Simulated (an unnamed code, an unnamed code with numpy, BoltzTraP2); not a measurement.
# KF (Carobbiite): deformation potentials from strained cells, part 2 of 2

What does a small strain do to the gap and valleys of KF (Carobbiite)? The cell was relaxed beforehand at this level; its volume lies 4.4 % over that of the starting entry.

unnamed code; DFT PBE, scalar-relativistic, plane waves, PAW.

So far. Step 6 (Strained cell: along z, +0.5 %): At this level the gap is 5.93 eV on the k-mesh of the self-consistent run, which can miss the band edges. Step 7 (Strained cell: along z, -0.5 %): The run ends at a pressure of 0.15 GPa.

### Step 8. Strained cell: shear along [111], +0.5 %

A shear along [111] gives the trigonal potential and C44.

The cell differs from the one that the last finished run ended in (a 3.823 → 3.852 Å, b 3.823 → 3.852 Å, c 3.833 → 3.852 Å, α 59.9 → 59.3°, β 59.9 → 59.3°, γ 60.2 → 59.3°).

input.yaml reads:

```yaml
crystal:
  lattice:
    - [0.027103778, 2.7239296935, 2.7239296935]
    - [2.7239296935, 0.027103778, 2.7239296935]
    - [2.7239296935, 2.7239296935, 0.027103778]
  atoms:
    - { symbol: K, position: [0.0, 0.0, 0.0] }
    - { symbol: F, position: [0.5, 0.5, 0.5] }
kpoints:
  mp_grid: { grid: [6, 6, 6] }
hamiltonian:
  xc: pbe
scf:
  occupations: { method: gaussian, width: 0.01 }
  n_extra_bands: 8
output:
  forces: true
  stress: true
  eigenvalues: true
  eigenstates: { kpoints: [[0.0, 0.0, 0.0], [0.0, 0.0, 0.0]] }
  write_potential: true
  volumetric_format: npy
```

Run with:

```console
$ dft run input.yaml --threads 2 --pin off --max-ram 5120MiB --backend cpu --events-out ev --progress --plain --runs-dir out
```

Numbers of over 12 decimals in the logs are rounded to 6 here.

The program printed:

```text
[...]
Crystal: 2 atoms, lattice volume = 39.819 Å³
Basis set: ecut = 420 eV, 761 PW (Γ), exchange–correlation on 54×54×54 points (8 copies of the dense FFT grid, shifted against one another)
Bands: 16, of which v1, the nominal top of the filled ones, is band 8 counted from 1 (7 counted from 0)
Symmetry: 12 space group operations
[...]
k-points: 32 of 216
[...]
k-point 0: bands = [... 4 lower, -8.3518, 1.1631, 1.1784, 1.1784, 7.1337, 11.6324, 11.7712, 11.7712, ... 4 higher]
  k-point 1: bands = [... 4 lower, -8.3618, 0.9572, 1.0815, 1.0975, 7.8548, 11.3640, 11.9884, 12.1191, ... 4 higher]
  k-point 2: bands = [... 4 lower, -8.3791, 0.5901, 0.9206, 0.9412, 9.4008, 11.0828, 12.6609, 12.7965, ... 4 higher]
  k-point 31: bands = [... 4 lower, -8.3824, 0.4280, 0.8761, 0.8761, 10.0289, 11.4243, 12.9865, 12.9865, ... 4 higher]
[key lines of the parts left out:]
SCF converged after 8 iterations
Free energy (F): -2348.802460 eV
Fermi energy:    4.156038 eV
P = ⅓ Tr σ = -0.0004 GPa (-0.004 kbar)
```

It took 0.75 s on 2 threads of Intel Xeon 6975P-C (Granite Rapids), shared host; peak memory 0.43 GiB; 1.3 s of CPU time.

From the run's Fermi level; bands 1 to 8 are filled. Levels at the listed points:

```tsv
k1	k2	k3	band 6 (eV)	band 7 (eV)	band 8 (eV)	band 9 (eV)	band 10 (eV)	band 11 (eV)
0	0	0	-2.993	-2.978	-2.978	2.978	7.476	7.615
0	0	0	-2.993	-2.978	-2.978	2.978	7.476	7.615
```

The run ends at a pressure of 0.00 GPa.

### Step 9. Strained cell: shear along [111], -0.5 %

The same strain reversed: the difference of the two runs gives the linear term.

The cell differs from the one that the last finished run ended in (a 3.852 → 3.814 Å, b 3.852 → 3.814 Å, c 3.852 → 3.814 Å, α 59.3 → 60.7°, β 59.3 → 60.7°, γ 59.3 → 60.7°).

input.yaml, the sections that differ from step 8:

```yaml
crystal:
  lattice:
    - [-0.027103778, 2.6968259155, 2.6968259155]
    - [2.6968259155, -0.027103778, 2.6968259155]
    - [2.6968259155, 2.6968259155, -0.027103778]
  atoms:
    - { symbol: K, position: [0.0, 0.0, 0.0] }
    - { symbol: F, position: [0.5, 0.5, 0.5] }
# kpoints, hamiltonian, scf, output: as in step 8
```

The program printed:

```text
[...]
Crystal: 2 atoms, lattice volume = 39.819 Å³
Basis set: ecut = 420 eV, 749 PW (Γ), exchange–correlation on 54×54×54 points (8 copies of the dense FFT grid, shifted against one another)
Bands: 16, of which v1, the nominal top of the filled ones, is band 8 counted from 1 (7 counted from 0)
Symmetry: 12 space group operations
[...]
k-points: 32 of 216
[...]
k-point 0: bands = [... 4 lower, -8.3503, 1.1687, 1.1687, 1.1830, 7.1337, 11.6767, 11.6767, 11.8215, ... 4 higher]
  k-point 1: bands = [... 4 lower, -8.3601, 0.9526, 1.0872, 1.1025, 7.8442, 11.3297, 12.0044, 12.1407, ... 4 higher]
  k-point 2: bands = [... 4 lower, -8.3765, 0.5882, 0.9304, 0.9502, 9.3702, 11.0723, 12.6532, 12.7916, ... 4 higher]
  k-point 31: bands = [... 4 lower, -8.3927, 0.4306, 0.8423, 0.8423, 10.1059, 11.5077, 13.0203, 13.0203, ... 4 higher]
[key lines of the parts left out:]
SCF converged after 8 iterations
Free energy (F): -2348.802441 eV
Fermi energy:    4.158335 eV
P = ⅓ Tr σ = -0.0004 GPa (-0.004 kbar)
```

The job ended after 0.71 s (2 threads; peak memory 0.43 GiB).

From the run's Fermi level; bands 1 to 8 are filled. Levels at the listed points:

```tsv
k1	k2	k3	band 6 (eV)	band 7 (eV)	band 8 (eV)	band 9 (eV)	band 10 (eV)	band 11 (eV)
0	0	0	-2.99	-2.99	-2.975	2.975	7.518	7.518
0	0	0	-2.99	-2.99	-2.975	2.975	7.518	7.518
```

The run ends at a pressure of 0.00 GPa.

### Step 10. Deformation potentials

Levels of different cells share no zero. Differences between bands need none; single edges are taken against the potential at the nuclei and a deep semicore band.

This step: DFT PBE, scalar-relativistic, plane waves, PAW (unnamed code with numpy post-processing).

This step gave:

```yaml
bulk_modulus: 29 GPa
conduction_volume_potential: -1.73 eV, from the deepest semicore band
valence_volume_potential: 3.298 eV, from the deepest semicore band
c11: 58.7 GPa
c12: 14.1 GPa
c44: 13.7 GPa
shear_deformation_potential_b: -0.392 eV (Bir-Pikus, valence band at Γ)
shear_deformation_potential_d: -0.569 eV (Bir-Pikus, valence band at Γ)
volume_deformation_potential_of_the_gap: -5.029 eV, dE_gap/dlnV
pressure_coefficient_of_the_gap: 173.4 meV/GPa
```

Central differences at +-0.005; hydro per unit volume strain; trig: xy = yz = xz; mean over a degenerate set; potential at the nuclei: smooth potential under a Gaussian of 0.2 Å, mean over atoms; neither reference gives absolute potentials. Deformation, by row:

```tsv
strain	band	point	kx (Å⁻¹)	ky (Å⁻¹)	kz (Å⁻¹)	dE/d(strain), from the electrostatic potential at the nuclei (eV)	the same from the deepest semicore band (eV)	lowest branch less the mean (eV)	highest branch less the mean (eV)
hydro	conduction	Γ	0	0	0	-3.11	-1.73	-	-
hydro	valence	Γ	0	0	0	1.918	3.298	0	0
zz	conduction	Γ	0	0	0	-3.114	-1.726	-	-
zz	valence	Γ	0	0	0	1.921	3.309	-0.785	0.392
trig	conduction	Γ	0	0	0	-0.003	-0.001	-	-
trig	valence	Γ	0	0	0	-0.02	-0.018	-1.971	0.985
```

One per cent more volume, by uniform scaling, moves the gap of 5.96 eV by -50 meV.

### Step 11. Results

```yaml
bulk_modulus: 29 GPa
conduction_volume_potential: -1.73 eV, from the deepest semicore band
valence_volume_potential: 3.298 eV, from the deepest semicore band
c11: 58.7 GPa
c12: 14.1 GPa
c44: 13.7 GPa
shear_deformation_potential_b: -0.392 eV (Bir-Pikus, valence band at Γ)
shear_deformation_potential_d: -0.569 eV (Bir-Pikus, valence band at Γ)
volume_deformation_potential_of_the_gap: -5.029 eV, dE_gap/dlnV
pressure_coefficient_of_the_gap: 173.4 meV/GPa
```

**Reading.** The gap changes by -5.03 eV per unit of uniform volume strain, and by 173 meV per GPa of hydrostatic pressure. Uniform shrinking of the cell opens the gap. Differences between bands need no reference. Shifts of a single edge depend on the reference, and neither one used here is absolute. Without spin–orbit coupling the valence top is threefold; the coupling would split off one band and change the heavy-hole masses. Heavy hole masses rest on level differences of a few meV, which the changing plane-wave count disturbs at this cutoff; they can be off by a quarter.

[Launcher and loader lines and one remark on files are left out of these logs.]

[Logs are printed without paths, hosts, clocks, repeated set-up lines and the standing remarks that a program may print on its own settings, such as how far it seeks lower states.]

[Hosts, paths, dates, database ids (printed as entryN), source tags and the programs' standing remarks are cut or masked in the printed files.]
